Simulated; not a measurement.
**Charge state +1 of O_i (8-fold void) in Al2O3 (R-3c)**

One charge state (+1) of a self-interstitial in Al2O3 (R-3c), run in a cell of 80 host atoms with 1 O put in.

Calculated with an electronic-structure code; plane-wave PAW DFT, PBEsol and r2SCAN; relaxation and single points of a defect supercell at fixed charge in a uniform background.

This is a report of a sequence of runs, with most program output left out.

## (1) Starting point

The cell holds 81 atoms: 32 Al and 49 O. Its edges and angles: a = 10.280 Å, b = 10.280 Å, c = 10.280 Å, α = 55.3°, β = 55.3°, γ = 55.3°. It derives from Al2O3 (space group R-3c). Nearest the centre at fractional (0.495, 0.496, 0.009): O81 at 0.00 Å, Al63 at 1.93 Å, Al12 at 1.93 Å, O47 at 1.93 Å, O10 at 1.93 Å, O59 at 1.98 Å, O28 at 1.99 Å, O75 at 2.04 Å. The cell carries charge +1.

Known beforehand: the electronic dielectric constant, (3.30, 3.30, 3.26), and the static one, (9.72, 9.72, 11.81), from a response run on this crystal (DFPT, PBEsol) at that run's own cell.

The cell's shortest repeat is 9.5 Å.

The run is spin-polarised, with the moment locked to 1 μB.

## (2) Geometry, PBEsol

Each atom starts 0.05 Å or so off its site in a random direction. Forces are taken at one point at (¼, ¼, ¼). The cell holds 1 electron fewer than the neutral one, with a uniform background that keeps it neutral on the whole. The electron count is odd, so at least one spin is unpaired; this run locks the moment at 1 μB.

qp1_M1.relax/input.yaml reads:

```yaml
crystal:
  lattice:
    - [4.77386743, 2.75619364, 8.67653806]
    - [-4.77386743, 2.75619364, 8.67653806]
    - [0.0, -5.51238729, 8.67653806]
  atoms:
    - { symbol: Al, position: [0.32396044, 0.32396044, 0.32396044] }
    - { symbol: Al, position: [0.42603956, 0.42603956, 0.42603956] }
    - { symbol: Al, position: [0.07396044, 0.07396044, 0.07396044] }
    - { symbol: Al, position: [0.17603956, 0.17603956, 0.17603956] }
    - { symbol: O, position: [0.22207012, 0.02792988, 0.375] }
    - { symbol: O, position: [0.47207012, 0.125, 0.27792988] }
    - { symbol: O, position: [0.02792988, 0.375, 0.22207012] }
    - { symbol: O, position: [0.375, 0.22207012, 0.02792988] }
    - { symbol: O, position: [0.125, 0.27792988, 0.47207012] }
    - { symbol: O, position: [0.27792988, 0.47207012, 0.125] }
    - { symbol: Al, position: [0.32396044, 0.32396044, 0.82396044] }
    - { symbol: Al, position: [0.42603956, 0.42603956, 0.92603956] }
    - { symbol: Al, position: [0.07396044, 0.07396044, 0.57396044] }
    - { symbol: Al, position: [0.17603956, 0.17603956, 0.67603956] }
    - { symbol: O, position: [0.22207012, 0.02792988, 0.875] }
    - { symbol: O, position: [0.47207012, 0.125, 0.77792988] }
    - { symbol: O, position: [0.02792988, 0.375, 0.72207012] }
    - { symbol: O, position: [0.375, 0.22207012, 0.52792988] }
    - { symbol: O, position: [0.125, 0.27792988, 0.97207012] }
    - { symbol: O, position: [0.27792988, 0.47207012, 0.625] }
    - { symbol: Al, position: [0.32396044, 0.82396044, 0.32396044] }
    - { symbol: Al, position: [0.42603956, 0.92603956, 0.42603956] }
    - { symbol: Al, position: [0.07396044, 0.57396044, 0.07396044] }
    - { symbol: Al, position: [0.17603956, 0.67603956, 0.17603956] }
    - { symbol: O, position: [0.22207012, 0.52792988, 0.375] }
    - { symbol: O, position: [0.47207012, 0.625, 0.27792988] }
    - { symbol: O, position: [0.02792988, 0.875, 0.22207012] }
    - { symbol: O, position: [0.375, 0.72207012, 0.02792988] }
    - { symbol: O, position: [0.125, 0.77792988, 0.47207012] }
    - { symbol: O, position: [0.27792988, 0.97207012, 0.125] }
    - { symbol: Al, position: [0.32396044, 0.82396044, 0.82396044] }
    - { symbol: Al, position: [0.42603956, 0.92603956, 0.92603956] }
    - { symbol: Al, position: [0.07396044, 0.57396044, 0.57396044] }
    - { symbol: Al, position: [0.17603956, 0.67603956, 0.67603956] }
    - { symbol: O, position: [0.22207012, 0.52792988, 0.875] }
    - { symbol: O, position: [0.47207012, 0.625, 0.77792988] }
    - { symbol: O, position: [0.02792988, 0.875, 0.72207012] }
    - { symbol: O, position: [0.375, 0.72207012, 0.52792988] }
    - { symbol: O, position: [0.125, 0.77792988, 0.97207012] }
    - { symbol: O, position: [0.27792988, 0.97207012, 0.625] }
    - { symbol: Al, position: [0.82396044, 0.32396044, 0.32396044] }
    - { symbol: Al, position: [0.92603956, 0.42603956, 0.42603956] }
    - { symbol: Al, position: [0.57396044, 0.07396044, 0.07396044] }
    - { symbol: Al, position: [0.67603956, 0.17603956, 0.17603956] }
    - { symbol: O, position: [0.72207012, 0.02792988, 0.375] }
    - { symbol: O, position: [0.97207012, 0.125, 0.27792988] }
    - { symbol: O, position: [0.52792988, 0.375, 0.22207012] }
    - { symbol: O, position: [0.875, 0.22207012, 0.02792988] }
    - { symbol: O, position: [0.625, 0.27792988, 0.47207012] }
    - { symbol: O, position: [0.77792988, 0.47207012, 0.125] }
    - { symbol: Al, position: [0.82396044, 0.32396044, 0.82396044] }
    - { symbol: Al, position: [0.92603956, 0.42603956, 0.92603956] }
    - { symbol: Al, position: [0.57396044, 0.07396044, 0.57396044] }
    - { symbol: Al, position: [0.67603956, 0.17603956, 0.67603956] }
    - { symbol: O, position: [0.72207012, 0.02792988, 0.875] }
    - { symbol: O, position: [0.97207012, 0.125, 0.77792988] }
    - { symbol: O, position: [0.52792988, 0.375, 0.72207012] }
    - { symbol: O, position: [0.875, 0.22207012, 0.52792988] }
    - { symbol: O, position: [0.625, 0.27792988, 0.97207012] }
    - { symbol: O, position: [0.77792988, 0.47207012, 0.625] }
    - { symbol: Al, position: [0.82396044, 0.82396044, 0.32396044] }
    - { symbol: Al, position: [0.92603956, 0.92603956, 0.42603956] }
    - { symbol: Al, position: [0.57396044, 0.57396044, 0.07396044] }
    - { symbol: Al, position: [0.67603956, 0.67603956, 0.17603956] }
    - { symbol: O, position: [0.72207012, 0.52792988, 0.375] }
    - { symbol: O, position: [0.97207012, 0.625, 0.27792988] }
    - { symbol: O, position: [0.52792988, 0.875, 0.22207012] }
    - { symbol: O, position: [0.875, 0.72207012, 0.02792988] }
    - { symbol: O, position: [0.625, 0.77792988, 0.47207012] }
    - { symbol: O, position: [0.77792988, 0.97207012, 0.125] }
    - { symbol: Al, position: [0.82396044, 0.82396044, 0.82396044] }
    - { symbol: Al, position: [0.92603956, 0.92603956, 0.92603956] }
    - { symbol: Al, position: [0.57396044, 0.57396044, 0.57396044] }
    - { symbol: Al, position: [0.67603956, 0.67603956, 0.67603956] }
    - { symbol: O, position: [0.72207012, 0.52792988, 0.875] }
    - { symbol: O, position: [0.97207012, 0.625, 0.77792988] }
    - { symbol: O, position: [0.52792988, 0.875, 0.72207012] }
    - { symbol: O, position: [0.875, 0.72207012, 0.52792988] }
    - { symbol: O, position: [0.625, 0.77792988, 0.97207012] }
    - { symbol: O, position: [0.77792988, 0.97207012, 0.625] }
    - { symbol: O, position: [0.494839, 0.495925, 0.009237] }
  host:
    repeats: [2, 2, 2]
    atoms:
      - { symbol: Al, position: [0.64792089, 0.64792089, 0.64792089] }
      - { symbol: Al, position: [0.85207911, 0.85207911, 0.85207911] }
      # ... 8 more atoms of the perfect host
total_charge: 1
basis:
  ecutwfc: 420
  xc_grid: 2
hamiltonian:
  xc: pbesol
kpoints:
  mp_grid: { grid: [1, 1, 1], shift: [0.25, 0.25, 0.25] }
magnetization:
  spin_polarized: true
  initial_magnetization: 1
  spin_locking: { lock_magnetization: hard }
scf:
  occupations: { method: fixed }
  max_iter: 80
output:
  forces: true
  charged_corrections:
    epsilon: [3.3, 3.3, 3.26]
    static_epsilon: [9.72, 9.72, 11.81]
    defect_position: [0.494839, 0.495925, 0.009237]
relax:
  f_tol: 0.02
  max_steps: 80
  random_displacement: { amplitude: 0.05, seed: 7959 }
checkpoint:
  write: "../qp1_M1.relax.run"
  compress: false
  write_wavefunctions: true
  write_every: 100000
```

The run is started by

```sh
dft run input.yaml --threads 8 --pin off --max-ram 22609MiB --backend cpu --events-out ev --progress --plain --runs-dir out
```

Elapsed: 2.6 min, on 8 threads of Arm Neoverse V2, shared host; peak memory 2.4 GiB.

The steps of the relaxation:

```csv
step,energy less that of the first step (eV),largest force component (eV/Å)
1,0.0000,2.6276
2,-1.9759,1.4583
3,-2.9947,0.3793
4,-3.0295,0.1895
5,-3.1649,0.8808
6,-3.3815,1.4452
7,-3.7253,2.0624
8,-4.3148,1.1165
9,-4.5401,0.4384
10,-4.4362,1.0433
11,-4.5655,0.3743
12,-4.5750,0.0639
13,-4.5754,0.0335
14,-4.5754,0.0130
```

Relaxation step 10 was tried and not accepted.

The atoms that moved most (Å, from the sites as typed, ahead of the random displacement, the mean shift of all atoms taken out):

```csv
atom,dx,dy,dz,length
O81,-0.323,-0.502,-0.685,0.908
Al12,0.143,0.269,-0.214,0.372
O10,-0.111,-0.315,0.036,0.336
Al1,0.070,-0.157,0.136,0.219
O57,0.020,0.141,-0.087,0.167
O59,0.104,0.080,-0.071,0.149
Al24,-0.086,-0.060,0.097,0.143
O36,-0.002,0.131,-0.052,0.141
```

The largest force component ends at 0.0130 eV/Å, within the tolerance of 0.02 eV/Å. The energy fell by 4.58 eV, counted from the randomly displaced start.

Neighbours of O81 at the end:

```csv
atom,distance (Å)
O10,1.370
Al12,1.748
O59,2.209
O36,2.284
O28,2.345
O47,2.358
Al1,2.437
Al24,2.528
```

Among the atoms that came to bonding distance: O10–O81 1.37 Å (from 1.93).

## (3) Single point on the relaxed structure

The relaxed structure is kept and the sampling changed to a 2×2×2 shifted mesh. This run also reports how far each state near the gap is spread, and the spin density at the nuclei.

The sampling is now a 2×2×2 shifted mesh.

qp1_M1.point/input.yaml reads:

```yaml
crystal:
  checkpoint: "../qp1_M1.relax.run"
  host: checkpoint
total_charge: 1
basis:
  ecutwfc: 420
  xc_grid: 2
hamiltonian:
  xc: pbesol
kpoints:
  mp_grid: { grid: [2, 2, 2], shift: [0.5, 0.5, 0.5] }
magnetization:
  spin_polarized: true
  initial_magnetization: 1
  spin_locking: { lock_magnetization: hard }
scf:
  occupations: { method: fermi_dirac, width: 0.01 }
  max_iter: 80
output:
  forces: true
  eigenvalues: true
  charged_corrections:
    epsilon: [3.3, 3.3, 3.26]
    static_epsilon: [9.72, 9.72, 11.81]
    defect_position: [0.494839, 0.495925, 0.009237]
  eigenstates: { localisation: true }
  populations: true
  efg: {}
  band_densities: [{ bands: [v1, v1] }, { bands: [c1, c1] }]
  write_density: true
  write_potential: true
  volumetric_format: npy
  elf: true
checkpoint:
  read: "../qp1_M1.relax.run"
  write: "../qp1_M1.point.run"
  compress: false
  write_wavefunctions: false
  write_every: 100000
```

It took 94 s on 8 threads; peak memory 6.6 GiB; 11 min of CPU time.

Under PBEsol at a 2×2×2 shifted mesh the largest force component on this structure is 0.10 eV/Å.

States next to the filling edge at the first k-point, on the run's own zero (eigenstates.tsv). The participation number counts the atoms that a state is spread over, of 81; bands count from 0.

```csv
spin,band,energy (eV),occupation,participation,largest share on,share
down,188,7.423,1.00,38.2,O9,0.06
down,189,7.450,1.00,34.5,O79,0.07
down,190,7.461,1.00,39.8,O67,0.05
down,191,7.586,1.00,47.1,O46,0.04
down,192,7.605,1.00,47.4,O78,0.04
down,193,7.837,1.00,10.5,O81,0.22
down,194,8.564,0.00,4.6,O81,0.41
down,195,13.971,0.00,3.9,O81,0.37
down,196,14.070,0.00,51.4,O81,0.07
down,197,15.520,0.00,77.8,O39,0.02
down,198,16.526,0.00,68.2,O39,0.03
up,189,7.433,1.00,34.6,O79,0.07
up,190,7.449,1.00,39.0,O77,0.05
up,191,7.551,1.00,44.9,O49,0.04
up,192,7.583,1.00,46.7,O47,0.04
up,193,7.682,1.00,18.0,O81,0.15
up,194,7.810,1.00,11.4,O81,0.21
up,195,13.664,0.00,2.8,O81,0.43
up,196,14.050,0.00,79.7,O35,0.02
up,197,15.512,0.00,77.8,O39,0.02
up,198,16.517,0.00,65.7,O39,0.04
up,199,16.565,0.00,57.4,O35,0.04
```

Under PBEsol at the first k-point of a 2×2×2 shifted mesh, the highest filled state is spin down, spread over 10 of 81 atoms, and the lowest empty one, 0.73 eV above it, is spin down, spread over 5 of 81 atoms.

Valence electrons by atom (Löwdin), nearest atoms first, with the excess over far atoms of the same element, which can also hold differences between inequivalent host sites (the log counts sites from 0):

```csv
atom,distance from the centre (Å),electrons,excess
O81,0.91,6.156,-0.619
Al63,1.93,1.732,0.007
O75,2.01,6.771,-0.005
O28,2.02,6.751,-0.024
O47,2.04,6.764,-0.011
O59,2.11,6.701,-0.074
O36,2.17,6.748,-0.028
Al12,2.17,1.728,0.003
```

The largest moments in the atoms' spheres: O81 0.32, O59 0.15, O10 0.09, O36 0.06, O28 0.04, O66 0.02 μB.

Isotropic hyperfine couplings from the contact spin densities (Fermi contact term with core polarisation, no dipolar part), the largest:

```csv
atom,isotope,distance from the centre (Å),contact spin density (e/Å³),A (MHz)
Al12,27Al,2.17,-0.112,-19.4
O59,17O,2.11,0.207,-18.6
O81,17O,0.91,0.175,-15.7
Al1,27Al,2.84,0.0455,7.9
O10,17O,2.19,0.0750,-6.7
O36,17O,2.17,0.0750,-6.7
O66,17O,4.19,0.0470,-4.2
O28,17O,2.02,0.0436,-3.9
Al43,27Al,3.65,-0.0194,-3.3
Al61,27Al,5.47,0.0125,2.2
```

Spin density in the bc plane at fractional x = 0.495, through the centre, with atoms of O and Al within 0.45 Å of it.

Ten even steps from '_' (-0.45 × 1e-2 e/Å³) to '@' (9.91 × 1e-2 e/Å³), each cell a mean:
```
__________________________________________________________
__________________________________________________________
__________________________________________________________
______________________________..::::..____________________
______________________________..==@@++____________________
________________________________..==**..__________________
__________________________________..%%@@::________________
____________________________________::==::..______________
______________________________________....________________
__________________________________________________________
__________________________________________________________
__________________________________________________________
__________________________________________________________
__________________________________________________________
__________________________________________________________
__________________________________________________________
__________________________________________________________
____________________....__________________________________
____________________..--..________________________________
______________________....________________________________
__________________________________________________________
____________________..::..________________________________
____________________::++==________________________________
______________________--==..______________________________
```
Columns run along b (10.3 Å), rows up along c (10.3 Å). Atoms in or near the plane, at fractional coordinates: O at (0.13, 0.28), Al at (0.42, 0.89), O at (0.12, 0.78), O at (0.63, 0.28), O at (0.63, 0.76), O at (0.37, 0.23), O at (0.38, 0.70), O at (0.88, 0.22), O at (0.87, 0.72).

(Part 1 of 2 ends here.)

[Logs are printed without paths, hosts, clocks, repeated set-up lines and the standing remarks that a program may print on its own settings, such as how far it seeks lower states.]

[Hosts, paths, dates, database ids (printed as entryN), source tags and the programs' standing remarks are cut or masked in the printed files.]

[A defect's name tells the site on which it was built; relaxed atoms can leave that site.]

[For some hosts the program warned that the k-mesh of the response run may be too coarse for force constants and the static dielectric constant; such warnings are not shown here.]
